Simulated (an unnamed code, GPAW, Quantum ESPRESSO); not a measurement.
# Monolayer T-SnO2: surface electronic structure, part 2 of 7

Wanted: the bands by layer, the work function or ionisation potential, and valence spectra of monolayer T-SnO2. Spin–orbit coupling is left out of the bands unless a step names it.

unnamed code, Quantum ESPRESSO 7.5 and GPAW 26.7.0; DFT, LDA, plane-wave PAW, default files, scalar-relativistic (the session's first sound run).

So far, gap on the k-mesh (eV): step 2 (the crystal that the slab is cut from) 1.77.

## Step 3: Relaxing the atoms

System of this step: SnO2. The cell holds 3 atoms: 2 O and 1 Sn. Cell: a = 3.234 Å, b = 3.234 Å, c = 17.031 Å, α = 90.0°, β = 90.0°, γ = 120.0°. It derives from SnO2. How the cell was made: sheets cut from a layered crystal; 1 sheet. Regions: L1, 1 atom (1 O); L2, 1 atom (1 Sn); L3, 1 atom (1 O). Vacuum lies along c.

Levels and vacuum steps follow bond lengths, so the atoms are relaxed first. A dispersion term is on. Its parameters are those fitted for PBE, a rough choice beside LDA, which binds strongly by itself.

input.yaml

```yaml
crystal:
  lattice:
    - [3.23418615, 0.0, 0.0]
    - [-1.617093075, 2.800887367, 0.0]
    - [0.0, 0.0, 17.0307466749]
  atoms:
    - { symbol: O, position: [0.0, 0.0, 0.559620013] }
    - { symbol: Sn, position: [0.333333333, 0.666666667, 0.5] }
    - { symbol: O, position: [0.666666667, 0.333333333, 0.440379987] }
kpoints:
  mp_grid: { grid: [6, 6, 1] }
scf:
  occupations: { method: fermi_dirac, width: 0.02 }
  n_extra_bands: 8
hamiltonian:
  xc: lda
  pseudopotentials: { kind: paw }
  dispersion: d3bj
output:
  forces: true
  write_potential: true
  volumetric_format: []
relax:
  f_tol: 0.03
  max_steps: 45
  cell: { fix: [c, alpha, beta] }
```

Command:

```
$ dft run input.yaml --threads 4 --pin off --max-ram 12288MiB --backend cpu --events-out ev --progress --plain --runs-dir out
```

Numbers of over 12 decimals in the logs are rounded to 6 here.

Output:

```text
Warning: the engine holds no damping parameters fitted to this dispersion correction and functional, so the run takes those fitted to pbe (hamiltonian.dispersion, under Limitations)
[...]
Crystal: 3 atoms, lattice volume = 154.275 Å³
Basis set: ecut = 420 eV, 3069 PW (Γ)
Bands: 21, of which v1, the nominal top of the filled ones, is band 13 counted from 1 (12 counted from 0)
Symmetry: 12 space group operations
[...]
k-points: 7 of 36
[...]
SCF iter   1: F=—  HF=-6989.760946 eV  |F-HF|=—  |Δ(HF+E_count)|=         —  Δρ=9.37e-3  dr2=1.22e-1  ethr=1.77e-3  ⟨swp⟩=8.4  Hψ=943  notcnv=0
[...]
SCF iter   7: F=-6989.726043 eV  HF=-6989.726043 eV  |F-HF|=3.61e-8  |Δ(HF+E_count)|=   3.93e-7  Δρ=6.33e-6  dr2=4.24e-8  ethr=3.85e-10  ⟨swp⟩=11.3  Hψ=987  notcnv=0
SCF 1 converged in 7 iterations: F = -6989.726043 eV  dr2 = 4.24e-8
[...]
relax step   1: F+E_penalty+E_count = -6989.72604268 eV  Δ(F+E_penalty+E_count) = +0.000e0 eV  max|allowed force component| = 7.441e-1 eV/Å  Δτ_max = 0.0000 Å  P = -2.801 GPa  Ω = 154.275 Å³  fix = [c, alpha, beta]  reactions: c -1.581 GPa  (7 SCF iters, dr2 threshold 1.00e-7 eV, accepted)
Crystal: 3 atoms, lattice volume = 147.459 Å³
Basis set: ecut = 420 eV, 2841 PW (Γ)
[...]
iter 1 solved again at ethr=1.85e-4 eV; its pass at ethr=3.10e-3 eV (dr2=4.80e-2 eV) is discarded
[...]
SCF iter   6: F=-6989.830124 eV  HF=-6989.830124 eV  |F-HF|=2.66e-9  |Δ(HF+E_count)|=   2.09e-8  Δρ=5.02e-6  dr2=9.54e-9  ethr=1.12e-9  ⟨swp⟩=8.4  Hψ=961  notcnv=0
SCF 2 converged in 6 iterations: F = -6989.830124 eV  dr2 = 9.54e-9
[...]
relax step   2: F+E_penalty+E_count = -6989.83012409 eV  Δ(F+E_penalty+E_count) = -1.041e-1 eV  max|allowed force component| = 1.282e-1 eV/Å  Δτ_max = 0.0133 Å  P = -0.221 GPa  Ω = 147.459 Å³  energy of the carried Pulay correction = +1.178e-2 eV  fix = [c, alpha, beta]  reactions: c -0.237 GPa  (6 SCF iters, dr2 threshold 3.00e-7 eV, accepted)
Crystal: 3 atoms, lattice volume = 147.584 Å³
[...]
SCF iter   5: F=-6989.830900 eV  HF=-6989.830900 eV  |F-HF|=3.26e-8  |Δ(HF+E_count)|=   4.77e-7  Δρ=2.94e-5  dr2=2.49e-7  ethr=1.15e-9  ⟨swp⟩=9.3  Hψ=1030  notcnv=0
SCF 3 converged in 5 iterations: F = -6989.830900 eV  dr2 = 2.49e-7
relax step   3: F+E_penalty+E_count = -6989.83089967 eV  Δ(F+E_penalty+E_count) = -7.756e-4 eV  max|allowed force component| = 3.951e-2 eV/Å  Δτ_max = 0.0121 Å  P = +0.056 GPa  Ω = 147.584 Å³  energy of the carried Pulay correction = +1.156e-2 eV  fix = [c, alpha, beta]  reactions: c +0.126 GPa  (5 SCF iters, dr2 threshold 3.00e-7 eV, accepted)
[...]
relax step   4: F+E_penalty+E_count = -6989.83125673 eV  Δ(F+E_penalty+E_count) = -3.571e-4 eV  max|allowed force component| = 2.689e-4 eV/Å  Δτ_max = 0.0034 Å  P = +0.016 GPa  Ω = 147.452 Å³  energy of the carried Pulay correction = +1.180e-2 eV  fix = [c, alpha, beta]  reactions: c +0.042 GPa  (5 SCF iters, dr2 threshold 9.76e-8 eV, accepted)
[...]
relax step   5: F+E_penalty+E_count = -6989.82201783 eV  Δ(F+E_penalty+E_count) = +9.239e-3 eV  max|allowed force component| = 2.206e-4 eV/Å  Δτ_max = 0.0000 Å  P = -0.067 GPa  Ω = 147.452 Å³  fix = [c, alpha, beta]  reactions: c -0.001 GPa  stress off target by 9.93e-2 GPa on what of the cell is left free  SCF on the basis re-selected at this cell (its energy is not comparable with the rows above)  (7 SCF iters)
[...]
relax step   6: F+E_penalty+E_count = -6989.82261279 eV  Δ(F+E_penalty+E_count) = -5.950e-4 eV  max|allowed force component| = 9.179e-4 eV/Å  Δτ_max = 0.0014 Å  P = +0.007 GPa  Ω = 147.166 Å³  energy of the carried Pulay correction = +5.135e-4 eV  fix = [c, alpha, beta]  reactions: c +0.002 GPa  (5 SCF iters, dr2 threshold 2.47e-8 eV, accepted)
[...]
SCF iter   1: F=—  HF=-6989.822228 eV  |F-HF|=—  |Δ(HF+E_count)|=         —  Δρ=1.10e-5  dr2=2.62e-8  ethr=3.02e-7  ⟨swp⟩=4.0  Hψ=1455  notcnv=0
eigensolver tolerance schedule: the retry pair's looser diagonalisation over-reported the residual by 2993.54 of it (diagonalisation noise at 0.41 of the residual, at the tolerance the schedule requests for it); recorded, not acted on — ethr = c·dr2/N_el stays at c = 1.0e-1
[...]
SCF iter   2: F=—  HF=-6989.822194 eV  |F-HF|=—  |Δ(HF+E_count)|=   3.43e-5  Δρ=5.32e-6  dr2=1.17e-8  ethr=1.01e-10  ⟨swp⟩=3.7  Hψ=332  notcnv=0
[...]
SCF iter   5: F=-6989.822194 eV  HF=-6989.822194 eV  |F-HF|=7.28e-12  |Δ(HF+E_count)|=  9.09e-12  Δρ=8.98e-8  dr2=3.01e-12  ethr=1.00e-12  ⟨swp⟩=8.6  Hψ=763  notcnv=0
SCF 7 converged in 5 iterations: F = -6989.822194 eV  dr2 = 3.01e-12
relax step   7: F+E_penalty+E_count = -6989.82219369 eV  Δ(F+E_penalty+E_count) = +4.191e-4 eV  max|allowed force component| = 1.048e-3 eV/Å  Δτ_max = 0.0000 Å  P = +0.005 GPa  Ω = 147.166 Å³  fix = [c, alpha, beta]  reactions: c +0.001 GPa  stress off target by 6.75e-3 GPa on what of the cell is left free  SCF on the basis re-selected at this cell (its energy is not comparable with the rows above)  (5 SCF iters)
[...]
WARN: The output density's exchange-correlation potential varies sharply where the density is thin. Do not read a vacuum level from v_tot or v_xc, or from such a field of the output density. On a cell that repeats whose density bears no net charge and no dipole along the vacuum's axis use v_es (v_loc + v_h of the components); under efield.dipole_correction with no amplitude use v_es + v_field, which holds any externa [...]
SCF converged after 5 iterations
Free energy (F): -6989.822194 eV
[...]
Internal energy: -6989.822194 eV  (E = F + TS)
E sigma→0 (E₀):  -6989.822194 eV
Fermi energy:    -3.026800 eV
[...]
--- Forces (eV/Å), atoms counted from 1 ---
  atom   1  O      0.00000000     0.00000000     0.00104757
  atom   2  Sn     0.00000000     0.00000000     0.00000000
  atom   3  O      0.00000000    -0.00000000    -0.00104757
  max |Σ_I F_I| component: 8.41e-30 eV/Å
--- Stress (GPa, compression-positive) ---
        0.006753       0.000000      -0.000000
        0.000000       0.006753      -0.000000
       -0.000000      -0.000000       0.001450
  P = ⅓ Tr σ = 0.0050 GPa (0.050 kbar)
--- Band table (eV; the first three rows and the last of 7) ---
  k-point 0: bands = [... 9 lower, -5.7485, -5.2037, -5.1914, -5.1914, -1.5696, 1.4245, 3.9205, 4.0463, ... 4 higher]
  k-point 1: bands = [... 9 lower, -6.3406, -5.7429, -5.0017, -4.7975, -0.3685, 2.2849, 4.3127, 4.6234, ... 4 higher]
  k-point 2: bands = [... 9 lower, -7.1995, -5.8429, -4.8832, -4.6581, 1.0847, 2.9367, 5.1913, 6.1273, ... 4 higher]
  k-point 6: bands = [... 9 lower, -8.2111, -7.2614, -4.6632, -4.6632, 2.2369, 5.5629, 6.1369, 6.1369, ... 4 higher]
--- Relaxed structure (5 steps of the walk, 5 accepted, 2 SCFs on fresh bases) ---
  F+E_penalty+E_count = -6989.82219369 eV   max|allowed force component| = 1.048e-3 eV/Å   (the final SCF, on the basis selected at the relaxed cell)
  cell:  # Å, volume = 147.1661 Å³
    - [3.158797, 0.0, 0]
    - [-1.579398, 2.735598, 0]
    - [0, 0, 17.0307466749]
  atoms:
    - { symbol: O, position: [0, 0, 0.558413] }
    - { symbol: Sn, position: [0.333333, 0.666667, 0.5] }
    - { symbol: O, position: [0.666667, 0.333333, 0.441587] }
```

Elapsed: 3.1 s, on 4 threads of AMD EPYC 7R13 (Zen 3), shared host; peak memory 0.5 GiB; 9.4 s of CPU time.

Relaxation path:

| step | energy less that of the first step (eV) | largest force component (eV/Å) | pressure (GPa) | volume (Å³) |
| --- | --- | --- | --- | --- |
| 1 | 0.0000 | 0.7441 | -2.80 | 154.27 |
| 2 | -0.1041 | 0.1282 | -0.22 | 147.46 |
| 3 | -0.1049 | 0.0395 | 0.06 | 147.58 |
| 4 | -0.1052 | 0.0003 | 0.02 | 147.45 |
| 5* | -0.0960 | 0.0002 | -0.07 | 147.45 |
| 6 | -0.0966 | 0.0009 | 0.01 | 147.17 |
| 7* | -0.0962 | 0.0010 | 0.00 | 147.17 |

Relaxation steps marked * repeat the geometry before them on a plane-wave basis chosen anew for their cell, so energy and pressure can jump there.

Forces are held to the 12 operations that the run works with; a distortion that breaks them can't arise in this run.

| cell as run | before | after | change |
| --- | --- | --- | --- |
| a (Å) | 3.234 | 3.159 | -2.3 % |
| b (Å) | 3.234 | 3.159 | -2.3 % |

The atoms that moved most (Å, along periodic axes as changes of fractional coordinates times the final cell, across vacuum about the mean position):

| atom | dx | dy | dz | length |
| --- | --- | --- | --- | --- |
| O3 | 0.000 | 0.000 | 0.021 | 0.021 |
| O1 | 0.000 | 0.000 | -0.021 | 0.021 |

The relaxed structure:

```xyz
3
Lattice="3.1588 0.0000 0.0000 -1.5794 2.7356 0.0000 0.0000 0.0000 17.0307" Properties=species:S:1:pos:R:3
O     0.0000    0.0000    9.5102
Sn    0.0000    1.8237    8.5154
O     1.5794    0.9119    7.5206
```

A gap read on the k-mesh alone can miss the band edges.

This step gave:

```yaml
free_energy: -6989.8222 eV
fermi_energy: -3.027 eV
pressure: 0.004986 GPa
gap_on_the_k_mesh: 2.964 eV
ionisation_potential_upper_face: 8.718 eV
upper_vacuum_level_less_the_lowest_empty_level_kohn_sham_affinity: 5.753 eV
ionisation_potential_lower_face: 8.718 eV
```

The relaxation ends with a largest force component of 0.0010 eV/Å.

## Step 4: Bands by layer

The main run: bands along the zone's path, the projected DOS and the planar potential.

input.yaml

```yaml
crystal:
  lattice:
    - [3.1587969783, 0.0, 0.0]
    - [-1.5793984891, 2.7355984286, 0.0]
    - [0.0, 0.0, 17.0307466749]
  atoms:
    - { symbol: O, position: [0.0, 0.0, 0.558413074] }
    - { symbol: Sn, position: [0.3333333333, 0.6666666667, 0.5] }
    - { symbol: O, position: [0.6666666667, 0.3333333333, 0.441586926] }
kpoints:
  mp_grid: { grid: [12, 12, 1] }
scf:
  occupations: { method: fermi_dirac, width: 0.02 }
  n_extra_bands: 8
hamiltonian:
  xc: lda
  pseudopotentials: { kind: paw }
output:
  forces: true
  write_potential: true
  volumetric_format: []
  efg: { contact_densities: true }
  dos:
    projected: true
    de: 0.05
    e_range: [-30, 12]
    method: { smearing: { sigma: 0.12, scheme: gaussian } }
  eigenstates:
    kpoints:
      - [0.33333333, 0.33333333, 0.0]
      - [0.31666667, 0.31666667, 0.0]
      - [0.3, 0.3, 0.0]
      - [0.28333333, 0.28333333, 0.0]
      - [0.26666667, 0.26666667, 0.0]
      - [0.25, 0.25, 0.0]
      # [... 40 more points ...]
      - [0.36666667, 0.26666667, 0.0]
      - [0.35, 0.3, 0.0]
    e_range: [-8.0, 6.0]
    unfold:
      supercell_matrix: [[1, 0, 0], [0, 1, 0], [0, 0, 1]]
      layers:
        axis: 3
        edges: [0.206718, 0.412228, 0.46477, 0.53523, 0.587772, 0.793282]
```

Output:

```text
[...]
Crystal: 3 atoms, lattice volume = 147.166 Å³
Basis set: ecut = 420 eV, 2841 PW (Γ)
Bands: 21, of which v1, the nominal top of the filled ones, is band 13 counted from 1 (12 counted from 0)
Symmetry: 12 space group operations
[...]
k-points: 19 of 144
[...]
SCF iter   1: F=—  HF=-6989.487981 eV  |F-HF|=—  |Δ(HF+E_count)|=         —  Δρ=9.18e-3  dr2=1.06e-1  ethr=1.77e-3  ⟨swp⟩=9.3  Hψ=2691  notcnv=0  defer=1
[...]
SCF iter   8: F=-6989.456208 eV  HF=-6989.456208 eV  |F-HF|=9.62e-9  |Δ(HF+E_count)|=   5.05e-8  Δρ=2.77e-6  dr2=8.92e-9  ethr=3.85e-10  ⟨swp⟩=13.0  Hψ=2989  notcnv=0
SCF 1 converged in 8 iterations: F = -6989.456208 eV  dr2 = 8.92e-9
[...]
NSCF: frozen V_eff on 48 k-points
[...]
SCF converged after 8 iterations
Free energy (F): -6989.456208 eV
[...]
Internal energy: -6989.456208 eV  (E = F + TS)
E sigma→0 (E₀):  -6989.456208 eV
Fermi energy:    -3.013596 eV
[...]
--- Forces (eV/Å), atoms counted from 1 ---
  atom   1  O     -0.00000000     0.00000000     0.01941654
  atom   2  Sn     0.00000000     0.00000000     0.00000000
  atom   3  O      0.00000000    -0.00000000    -0.01941654
  max |Σ_I F_I| component: 9.26e-29 eV/Å
[...]
atom   1  O  V_zz =    -6.747764   η = 0.0000   by run symmetry: allowed
            electrostatic potential = -612.005941 V   contact ρ = 2126.590628 e/Å³
  atom   2  Sn V_zz =   +12.609933   η = 0.0000   by run symmetry: allowed
            electrostatic potential = -8159.305277 V   contact ρ = 1231327.306784 e/Å³
  atom   3  O  V_zz =    -6.747764   η = 0.0000   by run symmetry: allowed
            electrostatic potential = -612.005941 V   contact ρ = 2126.590628 e/Å³
--- Band table (eV; the first three rows and the last of 19) ---
  k-point 0: bands = [... 9 lower, -5.7496, -5.2044, -5.1924, -5.1924, -1.5702, 1.4239, 3.9210, 4.0466, ... 4 higher]
  k-point 1: bands = [... 9 lower, -5.9405, -5.5133, -5.1126, -4.9263, -1.2018, 1.6850, 4.0315, 4.1900, ... 4 higher]
  k-point 2: bands = [... 9 lower, -6.3416, -5.7438, -5.0028, -4.7983, -0.3692, 2.2843, 4.3129, 4.6237, ... 4 higher]
  k-point 18: bands = [... 9 lower, -8.2120, -7.2624, -4.6641, -4.6641, 2.2359, 5.5623, 6.1361, 6.1361, ... 4 higher]
```

Elapsed: 2.8 s, on 4 threads; peak memory 0.57 GiB; 8.6 s of CPU time.

Numbers from this step:

- free energy: -6989.4562 eV
- Fermi energy: -3.014 eV
- gap on the k-mesh: 2.939 eV
- share of occupied states in no projected shell: 0.0053 of the occupied states in the window
- ionisation potential, upper face: 8.693 eV
- upper vacuum level less the lowest empty level (Kohn–Sham affinity): 5.754 eV
- ionisation potential, lower face: 8.693 eV

A(k,E), total over k along the path and E. Zero: valence-band maximum.

Ten even steps from '0' (0.01 eV⁻¹) to '9' (4.16 eV⁻¹), each cell a mean:
```
000000120000000001200000000000
000000002000000021000000000000
000000001200000210000000000000
000000000121002100000000000000
000000000002320000000000000000
000000000000000000000000000000
000000000000000000000000000000
000000000000000000000000000000
000000000000000000000000000000
111111000000000000001111111111
555433333432223455555555555555
001233445668986432211111111100
000013332247775433333333320000
000221002451114432100000012100
123101234200000233310000000221
320123222000000013123322110013
333211210012221000220011223223
443332001221012210022100012454
000100012000000022000233321000
000000220000000001200000000000
000002100000000000121000000000
000121000000000000002210000000
```
Columns: k along the path (Å⁻¹) from 0 to 3.14; rows upwards: E (eV) from -6.21 to 5.23.

A(k,E), top over k along the path and E. Zero: valence-band maximum.

Ten even steps from '0' (0.001 eV⁻¹) to '9' (0.223 eV⁻¹), each cell a mean:
```
000000020000000001200000000000
000000002000000021000000000000
000000001300000320000000000000
000000000141114200000000000000
000000000014541000000000000000
000000000000000000000000000000
000000000000000000000000000000
000000000000000000000000000000
000000000000000000000000000000
222322111000000001111111122222
998656666653235677777777778899
112344444458985322211122111111
000012221234344444555555531000
000121012431012321111100123100
012101344200000231100000000210
210123221000000013111110000012
223211210024542000210000011122
432221001332113310012100012344
000000012000000021000122221000
000000110000000001100000000000
000001100000000000010000000000
000010000000000000001100000000
```
Columns: k along the path (Å⁻¹) from 0 to 3.14; rows upwards: E (eV) from -6.21 to 5.23.

A(k,E), middle over k along the path and E. Zero: valence-band maximum.

Ten even steps from '0' (0.00 eV⁻¹) to '9' (0.79 eV⁻¹), each cell a mean:
```
000000130000000002300000000000
000000013000000022000000000000
000000001300000220000000000000
000000000131013200000000000000
000000000003441000000000000000
000000000000000000000000000000
000000000000000000000000000000
000000000000000000000000000000
000000000000000000000000000000
111211100000000000011111111111
665433444432223455555555555566
001223334558985321111111111100
000012222246565433333333320000
000121012551114532110000012100
012101345300000243321000000210
211244232000000013223333210012
444422320024442101321112234334
664443101431113420023210013677
001110024100000033001233332100
000000330000000002300000000000
000014200000000000141000000000
000341000000000000014411110000
```
Columns: k along the path (Å⁻¹) from 0 to 3.14; rows upwards: E (eV) from -6.21 to 5.23.

Peaks of A(k,E) at the labelled points: for each region the eleven nearest the zero at most, each over 6 % of that point's highest, and the highest may be left out; weight and spread sum the levels within three half widths or 0.3 eV, so near peaks share levels. Peaks of the spectral function:

| point | weight on | E (eV) | A (1/eV) | weight near the peak | rms spread of levels (eV) |
| --- | --- | --- | --- | --- | --- |
| K | total | -3.7 | 4.303 | 2 | 0 |
| K | total | -2.74 | 2.231 | 1 | 0 |
| K | total | -0.16 | 4.243 | 2 | 0 |
| K | top | -3.7 | 0.204 | 0.095 | 0 |
| K | top | -2.76 | 0.091 | 0.04 | 0 |
| K | top | -0.16 | 0.38 | 0.18 | 0 |
| K | middle | -3.7 | 1.195 | 0.56 | 0 |
| K | middle | -2.76 | 0.274 | 0.115 | 0 |
| K | middle | -0.16 | 0.87 | 0.41 | 0 |
| Γ | total | -3.48 | 2.161 | 1 | 0 |
| Γ | total | -1.24 | 4.685 | 2 | 0 |
| Γ | total | -0.68 | 6.654 | 3 | 0.006 |
| Γ | total | 2.94 | 2.144 | 1 | 0 |
| Γ | top | -3.48 | 0.21 | 0.098 | 0 |
| Γ | top | -1.22 | 0.124 | 0.046 | 0 |
| Γ | top | -0.68 | 0.367 | 0.17 | 0.005 |
| Γ | top | 2.94 | 0.209 | 0.098 | 0 |
| Γ | middle | -3.48 | 0.675 | 0.315 | 0 |
| Γ | middle | -1.24 | 0.682 | 0.28 | 0 |
| Γ | middle | -0.68 | 1.294 | 0.591 | 0.006 |
| Γ | middle | 2.94 | 0.605 | 0.283 | 0 |
| M | total | -4.42 | 2.17 | 1 | 0 |
| M | total | -3.06 | 2.178 | 1 | 0 |
| M | total | -1.24 | 2.239 | 1 | 0 |
| M | total | -0.32 | 2.923 | 2 | 0.109 |
| M | total | -0.16 | 2.911 | 2 | 0.109 |
| M | top | -4.42 | 0.104 | 0.048 | 0 |
| M | top | -3.06 | 0.046 | 0.02 | 0 |
| M | top | -1.24 | 0.211 | 0.097 | 0 |
| M | top | -0.12 | 0.247 | 0.134 | 0.09 |
| M | middle | -4.42 | 0.506 | 0.233 | 0 |
| M | middle | -3.06 | 0.53 | 0.244 | 0 |
| M | middle | -1.24 | 0.499 | 0.225 | 0 |
| M | middle | -0.14 | 0.638 | 0.371 | 0.101 |

The DOS has structure finer than the step of the table below, so its rows give means over 1 eV, whole bins alone (the curve runs from -22.2 to 11.3 eV). Peaks (eV: height): total -20.2: 4.01, -19.2: 17.8, -1.3: 3.93, -0.1: 6.23; O 2p -4.0: 2.06, -1.3: 3.57, -0.4: 5.74, -0.1: 6.08; Sn 5p 7.8: 1.10, 9.4: 1.12, 10.3: 0.876, 10.7: 1.20; Sn 5s -6.4: 0.798, 5.5: 0.548, 5.9: 0.959, 6.3: 0.618; O 2s -17.1: 0.801, -16.7: 1.21, -15.7: 0.771, -14.6: 2.57.

DOS against E, zero at the valence-band maximum; means over each step; values in states/eV/cell:

| E (eV) | total | O 2p | Sn 5p | Sn 5s | O 2s | Sn 4d |
| --- | --- | --- | --- | --- | --- | --- |
| -21 | 0.0729 | 9.1e-4 | 3.3e-4 | 5.6e-4 | 0.0132 | 0.0578 |
| -20 | 3.47 | 0.0551 | 0.0462 | 0.0238 | 0.360 | 2.99 |
| -19 | 6.45 | 0.0409 | 0.0161 | 0.00372 | 0.0296 | 6.36 |
| -18 | 0.326 | 0.00534 | 0.0286 | 0.0673 | 0.171 | 0.0523 |
| -17 | 1.05 | 0.0207 | 0.211 | 0.0842 | 0.650 | 0.0756 |
| -16 | 0.789 | 0.0108 | 0.147 | 0.00839 | 0.551 | 0.0682 |
| -15 | 1.62 | 0.0106 | 0.125 | 0.0182 | 1.20 | 0.259 |
| -14 | 0.220 | 0.00192 | 0.00579 | 0.00793 | 0.161 | 0.0423 |
| -13 | 0 | 0 | 0 | 0 | 0 | 0 |
| -12 | 0 | 0 | 0 | 0 | 0 | 0 |
| -11 | 0 | 0 | 0 | 0 | 0 | 0 |
| -10 | 0 | 0 | 0 | 0 | 0 | 0 |
| -9 | 0 | 0 | 0 | 0 | 0 | 0 |
| -8 | 0 | 0 | 0 | 0 | 0 | 0 |
| -7 | 0.252 | 0.135 | 6.4e-5 | 0.108 | 0.00650 | 8.1e-4 |
| -6 | 0.998 | 0.540 | 0.00175 | 0.382 | 0.0641 | 0.00527 |
| -5 | 0.468 | 0.259 | 0.00570 | 0.135 | 0.0643 | 0.00151 |
| -4 | 1.83 | 1.27 | 0.339 | 0.0607 | 0.122 | 0.0106 |
| -3 | 1.67 | 1.32 | 0.260 | 0.00688 | 0.0527 | 0.0106 |
| -2 | 1.39 | 1.20 | 0.138 | 0.00341 | 0.0257 | 0.00885 |
| -1 | 2.31 | 2.14 | 0.0787 | 0.00221 | 0.0249 | 0.0246 |
| 0 | 3.08 | 3.00 | 0.0133 | 0.00240 | 0.00366 | 0.0283 |
| 1 | 0 | 0 | 0 | 0 | 0 | 0 |
| 2 | 0 | 0 | 0 | 0 | 0 | 0 |
| 3 | 0.0943 | 0.0302 | 0.00262 | 0.0437 | 0.0147 | 1.5e-4 |
| 4 | 0.172 | 0.0623 | 0.0105 | 0.0695 | 0.0245 | 1.8e-4 |
| 5 | 0.420 | 0.171 | 0.0205 | 0.175 | 0.0420 | 3.6e-4 |
| 6 | 1.24 | 0.492 | 0.0794 | 0.559 | 0.0513 | 8.8e-4 |
| 7 | 0.689 | 0.133 | 0.366 | 0.100 | 0.0665 | 6.1e-4 |
| 8 | 0.952 | 0.0831 | 0.661 | 0.00717 | 0.108 | 5.0e-4 |
| 9 | 1.64 | 0.133 | 0.612 | 0.0471 | 0.0611 | 7.5e-4 |
| 10 | 2.01 | 0.201 | 0.656 | 0.0257 | 0.0452 | 6.5e-4 |

[end of part 2 of 7]

[Logs are printed without paths, hosts, clocks, repeated set-up lines and the standing remarks that a program may print on its own settings, such as how far it seeks lower states.]

[Hosts, paths, dates, database ids (printed as entryN), source tags and the programs' standing remarks are cut or masked in the printed files.]

[Maps of the electrostatic potential energy from the unnamed code leave out the sawtooth potential of an applied field or a dipole correction, so their vacuum need not be flat; work functions include it.]
